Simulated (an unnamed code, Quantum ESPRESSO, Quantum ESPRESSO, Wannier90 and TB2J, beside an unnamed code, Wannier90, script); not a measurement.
**TB2J couplings of VRu against the force theorem without a model**

Aim: the exchange couplings of VRu from a Wannier model by TB2J, checked against a sum over the plane-wave states themselves.

Main program and level: Quantum ESPRESSO, Wannier90 and TB2J, beside the unnamed code; PBE, plane waves, collinear spins.

## (1) The starting structure

It takes space group Pm-3m (No. 221, cubic). Conventional cell: a = 2.990 Å, b = 2.990 Å, c = 2.990 Å, α = 90.00°, β = 90.00°, γ = 90.00°. V has 8 Ru at 2.59 Å nearest. Nearest to Ru lie 8 V at 2.59 Å. Farther neighbours are not listed.

The cell is taken from the Crystallography Open Database. 

## (2) The magnetic state

Isotropic couplings come from the two spin channels of a collinear state, so this run has no spin–orbit coupling. It also sets the energy scale for the windows.

Starting order: parallel moments.

scf.in

```
&control
  calculation = 'scf', prefix = 'w', outdir = './tmp', pseudo_dir = './pseudo'
/
&system
  ibrav = 0, nat = 2, ntyp = 2
  ecutwfc = 57
  occupations = 'smearing', smearing = 'mv', degauss = 0.009996
  nbnd = 29
  nspin = 2
  starting_magnetization(1) = 0.173
  starting_magnetization(2) = 0.141
/
&electrons
  conv_thr = 1e-09, mixing_beta = 0.4, mixing_mode = 'plain', electron_maxstep = 100
/
CELL_PARAMETERS angstrom
 2.99000000 0.00000000 0.00000000
 0.00000000 2.99000000 0.00000000
 0.00000000 0.00000000 2.99000000
ATOMIC_SPECIES
 V 1.0 V.upf
 Ru 1.0 Ru.upf
ATOMIC_POSITIONS crystal
 V 0.50000000 0.50000000 0.50000000
 Ru 0.00000000 0.00000000 0.00000000
K_POINTS automatic
 7 7 7 0 0 0
```

On the command line:

```sh
> OMP_NUM_THREADS=1 mpirun -n 2 pw.x -nk 2 -in scf.in > scf.out
```

Log:

```text
[excerpt: banner, timings and solver notes left out]
Program PWSCF v.7.5 starts
     bravais-lattice index     =            0
     lattice parameter (alat)  =       5.6503  a.u.
     unit-cell volume          =     180.3890 (a.u.)^3
     number of atoms/cell      =            2
     number of atomic types    =            2
     number of electrons       =        29.00
     number of Kohn-Sham states=           29
     kinetic-energy cutoff     =      57.0000  Ry
     charge density cutoff     =     228.0000  Ry
     scf convergence threshold =      1.0E-09
     mixing beta               =       0.4000
     number of iterations used =            8  plain     mixing
     Exchange-correlation= PBE
                           (   1   4   3   4   0   0   0)
     celldm(1)=   5.650281  celldm(2)=   0.000000  celldm(3)=   0.000000
     celldm(4)=   0.000000  celldm(5)=   0.000000  celldm(6)=   0.000000
     crystal axes: (cart. coord. in units of alat)
               a(1) = (   1.000000   0.000000   0.000000 )
               a(2) = (   0.000000   1.000000   0.000000 )
               a(3) = (   0.000000   0.000000   1.000000 )
     reciprocal axes: (cart. coord. in units 2 pi/alat)
               b(1) = (  1.000000  0.000000  0.000000 )
               b(2) = (  0.000000  1.000000  0.000000 )
               b(3) = (  0.000000  0.000000  1.000000 )
     PseudoPot. # 1 for V  read from file:
     ./pseudo/V.upf
     Pseudo is Norm-conserving + core correction, Zval = 13.0
     Generated using ONCVPSP code by D. R. Hamann
     PseudoPot. # 2 for Ru read from file:
     ./pseudo/Ru.upf
     Pseudo is Norm-conserving + core correction, Zval = 16.0
     Generated using ONCVPSP code by D. R. Hamann
     atomic species   valence    mass     pseudopotential
     V                13.00     1.00000     V ( 1.00)
     Ru               16.00     1.00000     Ru( 1.00)
     Starting magnetic structure
     atomic species   magnetization
     V               0.173
     Ru              0.141
     48 Sym. Ops., with inversion, found
   Cartesian axes
     site n.     atom                  positions (alat units)
         1        V      tau(   1) = (   0.5000000   0.5000000   0.5000000  )
         2        Ru     tau(   2) = (   0.0000000   0.0000000   0.0000000  )
     number of k points=    20  Marzari-Vanderbilt smearing, width (Ry)=  0.0100
[... cut ...]
          k = 0.2857 0.2857 0.2857 (  1295 PWs)   bands (ev):
   -52.0915 -43.4747 -22.1477 -22.1477 -22.1456 -17.3629 -17.3629 -17.3586
    16.6291  17.4387  17.4387  17.8467  18.0138  18.0138  22.0287  22.0287
    22.5443  22.5443  24.2434  30.0716  30.0716  31.5196  36.1060  36.1060
    37.6398  42.1446  43.3538  43.3538  43.5606
          k = 0.2857 0.2857 0.4286 (  1315 PWs)   bands (ev):
   -52.0906 -43.4737 -22.2206 -22.1488 -22.1325 -17.4094 -17.3760 -17.3469
    16.4549  17.2028  17.3545  17.9674  18.0474  19.4166  21.7802  21.9164
    22.2730  22.9192  25.6377  27.5163  32.1777  32.2432  34.0966  34.2085
    37.4593  39.5109  44.0894  44.7218  46.1047
          k = 0.2857 0.4286 0.4286 (  1316 PWs)   bands (ev):
   -52.0855 -43.4681 -22.2121 -22.2121 -22.1256 -17.4113 -17.4101 -17.3667
    16.3213  17.1316  17.1481  17.6709  19.5248  19.5685  21.6755  21.7387
    22.6167  22.9636  26.9880  28.0686  30.7036  32.0717  33.1651  34.7436
    35.3309  37.0414  45.9955  46.1637  47.7835
          k = 0.4286 0.4286 0.4286 (  1334 PWs)   bands (ev):
   -52.0845 -43.4666 -22.1981 -22.1943 -22.1943 -17.4274 -17.4274 -17.4185
    16.7447  16.9536  16.9536  19.0779  19.0779  19.1228  21.5808  21.5808
    22.9385  22.9385  28.7519  30.3888  30.3888  31.5037  32.6308  32.9333
    32.9333  34.7149  48.5032  48.6779  48.6779
     the Fermi energy is    21.1653 ev
!    total energy              =    -349.75845981 Ry
     estimated scf accuracy    <          7.5E-10 Ry
     smearing contrib. (-TS)   =      -0.00026781 Ry
     internal energy E=F+TS    =    -349.75819201 Ry
     The total energy is F=E-TS. E is the sum of the following terms:
     one-electron contribution =     -77.14124788 Ry
     hartree contribution      =      56.88234278 Ry
     xc contribution           =     -57.04261409 Ry
     ewald contribution        =    -272.45667282 Ry
     total magnetization       =     0.51 Bohr mag/cell
     absolute magnetization    =     0.68 Bohr mag/cell
     convergence has been achieved in  17 iterations
     XML data file, charge density, pseudopotentials, collected wavefunctions
     Called by init_run:
     Called by electrons:
     Called by c_bands:
     Called by *egterg:
     Called by h_psi:
                                        0.00s GPU  (     934 calls)
     General routines
     Parallel routines
=------------------------------------------------------------------------------=
   JOB DONE.
=------------------------------------------------------------------------------=
=------------------------------------------------------------------------------=
   JOB DONE.
=------------------------------------------------------------------------------=
```

It took 13 s on 2 MPI ranks of Arm Neoverse V2, shared host.

Read from the output:

```yaml
fermi_energy: 21.17 eV
magnetization: 0.51 μB
absolute_magnetization: 0.68 μB
```

Spin moment in the sphere by atom:

```csv
atom,spin moment in the sphere (μB)
V1,0.531
Ru2,-0.082
```

The largest moment ends at 0.53 μB, far under the largest typed one.

## (3) Non-self-consistent run

This interface needs every point of a uniform mesh, without symmetry, and many empty states for the outer window.

nscf.in

```
&control
  calculation = 'nscf', prefix = 'w', outdir = './tmp', pseudo_dir = './pseudo', verbosity = 'low'
/
&system
  ibrav = 0, nat = 2, ntyp = 2
  ecutwfc = 57
  occupations = 'smearing', smearing = 'mv', degauss = 0.009996
  nbnd = 46
  nspin = 2
  starting_magnetization(1) = 0.173
  starting_magnetization(2) = 0.141
  nosym = .true., noinv = .true.
/
&electrons
  conv_thr = 1e-09, mixing_beta = 0.4, mixing_mode = 'plain', electron_maxstep = 100, diago_full_acc = .true.
/
CELL_PARAMETERS angstrom
 2.99000000 0.00000000 0.00000000
 0.00000000 2.99000000 0.00000000
 0.00000000 0.00000000 2.99000000
ATOMIC_SPECIES
 V 1.0 V.upf
 Ru 1.0 Ru.upf
ATOMIC_POSITIONS crystal
 V 0.50000000 0.50000000 0.50000000
 Ru 0.00000000 0.00000000 0.00000000
K_POINTS crystal
125
 0.0000000000 0.0000000000 0.0000000000 0.00800000
 0.0000000000 0.0000000000 0.2000000000 0.00800000
 0.0000000000 0.0000000000 0.4000000000 0.00800000
 ... (the rest of the uniform mesh)
```

On the command line:

```sh
> OMP_NUM_THREADS=1 mpirun -n 2 pw.x -nk 2 -in nscf.in > nscf.out
```

Log:

```text
[excerpt: banner, timings and solver notes left out]
[banner, memory and clock lines left out]
     bravais-lattice index     =            0
     lattice parameter (alat)  =       5.6503  a.u.
     unit-cell volume          =     180.3890 (a.u.)^3
     number of atoms/cell      =            2
     number of atomic types    =            2
     number of electrons       =        29.00
     number of Kohn-Sham states=           46
     kinetic-energy cutoff     =      57.0000  Ry
     charge density cutoff     =     228.0000  Ry
[...]
new r_m :   0.3572 (alat units)  2.0185 (a.u.) for type    2
     The potential is recalculated from file :
     ./tmp/w.save/charge-density
     Starting wfcs are   20 randomized atomic wfcs +   26 random wfcs
     Band Structure Calculation
     End of band structure calculation
     Number of k-points >= 100: set verbosity='high' to print the bands.
     the Fermi energy is    21.1869 ev
     (compare with:    21.1653 eV, computed in scf)
     XML data file, pseudopotentials, collected wavefunctions
                                        0.00s GPU  (    4437 calls)
                                        0.00s GPU  (    4437 calls)
```

Run time: 67 s. Hardware: 2 MPI ranks; 2.2 min of CPU time.

## (4) The interface to Wannier90, spin up

Overlaps and projections are written for Wannier90; the same call with spin_component = 'down' serves the other channel.

pw2wan.in

```
&inputpp
  outdir = './tmp', prefix = 'w', seedname = 'w_up'
  write_mmn = .true., write_amn = .true., spin_component = 'up'
/
```

On the command line:

```sh
> OMP_NUM_THREADS=1 mpirun -n 2 pw2wannier90.x -in pw2wan.in > pw2wannier90_up.out
```

Log:

```text
[excerpt: banner, timings and solver notes left out]
[banner, memory and clock lines left out]
     Reading nscf_save data
     ./tmp/w.save/
     IMPORTANT: XC functional enforced from input :
     Exchange-correlation= PBE
                           (   1   4   3   4   0   0   0)
     Any further DFT definition will be discarded
     Please, verify this is what you really want
     Check: negative core charge=   -0.000010
     Reading collected, re-writing distributed wavefunctions
      Spin CASE ( up )
  Wannier mode is: standalone
  -----------------
  *** Reading nnkp
[...]
[... cut ...]
    0.000000    0.000000    0.000000  2  4  1    1.000000
    0.000000    0.000000    0.000000  2  5  1    1.000000
  Reading data about k-point neighbours
  All neighbours are found
  Opening pp-files
  *** Compute  A projections
  Number of local k points =      250
  AMN calculated
  ---------------
  *** Compute  M
  ---------------
  Number of local k points =      250
  MMN calculated
  *** Orbital terms are not computed
  *** SHC terms are not computed
  ----------------
  *** Write bands
  ----------------
  *** Plot info is not printed
  *** Parity info is not printed
  ------------
  *** Stop pp
  ------------
     Internal routines:
     Internal routines:
```

The job ended after 16 s (2 MPI ranks).

## (5) Wannier90, spin up

The subspace is chosen for smoothness across the zone with the frozen states kept; with no localisation steps the functions are the projections of the trial orbitals on that subspace.

w_up.win

```
num_wann = 18
num_bands = 38
exclude_bands = 1-8
dis_win_max = 69.94
dis_froz_max = 24.17
dis_num_iter = 100
dis_conv_tol = 1e-7
dis_mix_ratio = 0.8
num_iter = 0
conv_tol = 1e-6
conv_window = 4
num_print_cycles = 50
guiding_centres = true
write_hr = true
write_xyz = true
begin projections
f=0.500000,0.500000,0.500000:s;p;d
f=0.000000,0.000000,0.000000:s;p;d
end projections
begin unit_cell_cart
ang
 2.99000000 0.00000000 0.00000000
 0.00000000 2.99000000 0.00000000
 0.00000000 0.00000000 2.99000000
end unit_cell_cart
begin atoms_frac
V 0.50000000 0.50000000 0.50000000
Ru 0.00000000 0.00000000 0.00000000
end atoms_frac
mp_grid = 5 5 5
begin kpoints
 0.0000000000 0.0000000000 0.0000000000
 0.0000000000 0.0000000000 0.2000000000
 0.0000000000 0.0000000000 0.4000000000
 ... (the rest of the uniform mesh)
end kpoints
```

On the command line:

```sh
> OMP_NUM_THREADS=1 mpirun -n 2 wannier90.x w_up > wannier90_up.out
```

Log:

```text
[excerpt: banners, tables of k-points and intermediate centres left out]
                                    SYSTEM
                                    ------
                              Lattice Vectors (Ang)
                    a_1     2.990000   0.000000   0.000000
                    a_2     0.000000   2.990000   0.000000
                    a_3     0.000000   0.000000   2.990000
                   Unit Cell Volume:      26.73090  (Ang^3)
                        Reciprocal-Space Vectors (Ang^-1)
                    b_1     2.101400   0.000000   0.000000
[...]
 All done: wannier90 exiting
```

Read from the output:

* gauge-invariant spread: 12.89 Å²
* diagonal spread: 0 Å²
* off-diagonal spread: 9.399 Å²
* total spread: 22.29 Å²

Interpolated by postw90 (geninterp) along a path through the zone, the model misses the run's bands near the Fermi energy by 14 meV r.m.s. (84 meV at most).

## (6) Wannier90, spin down

w_dn.win is the same file as w_up.win; the overlaps are those of the other spin channel.

On the command line:

```sh
> OMP_NUM_THREADS=1 mpirun -n 2 wannier90.x w_dn > wannier90_dn.out
```

Log:

```text
[excerpt: banners, tables of k-points and intermediate centres left out]
                                    SYSTEM
                                    ------
                              Lattice Vectors (Ang)
                    a_1     2.990000   0.000000   0.000000
                    a_2     0.000000   2.990000   0.000000
                    a_3     0.000000   0.000000   2.990000
                   Unit Cell Volume:      26.73090  (Ang^3)
                        Reciprocal-Space Vectors (Ang^-1)
                    b_1     2.101400   0.000000   0.000000
[...]
 All done: wannier90 exiting
```

Numbers from this step:

```yaml
gauge_invariant_spread: 12.93 Å²
diagonal_spread: 0 Å²
off_diagonal_spread: 9.426 Å²
total_spread: 22.36 Å²
```

Interpolated by postw90 (geninterp) along a path through the zone, the model misses the run's bands near the Fermi energy by 17 meV r.m.s. (81 meV at most).

(Continued in part 2 of 2.)

[Logs and program files are shortened in this print: banners, set-up blocks, solver, clock and traceback lines can be left out without a mark of their own.]

[Logs are printed without paths, hosts, clocks, repeated set-up lines and the standing remarks that a program may print on its own settings, such as how far it seeks lower states.]

[Hosts, paths, dates, database ids (printed as entryN), source tags and the programs' standing remarks are cut or masked in the printed files.]

[Where a cell is said to come from a database of computed structures, the database is the Materials Project.]

[Lattice constants of own cells that a recipe calls measured were typed without a cited source.]
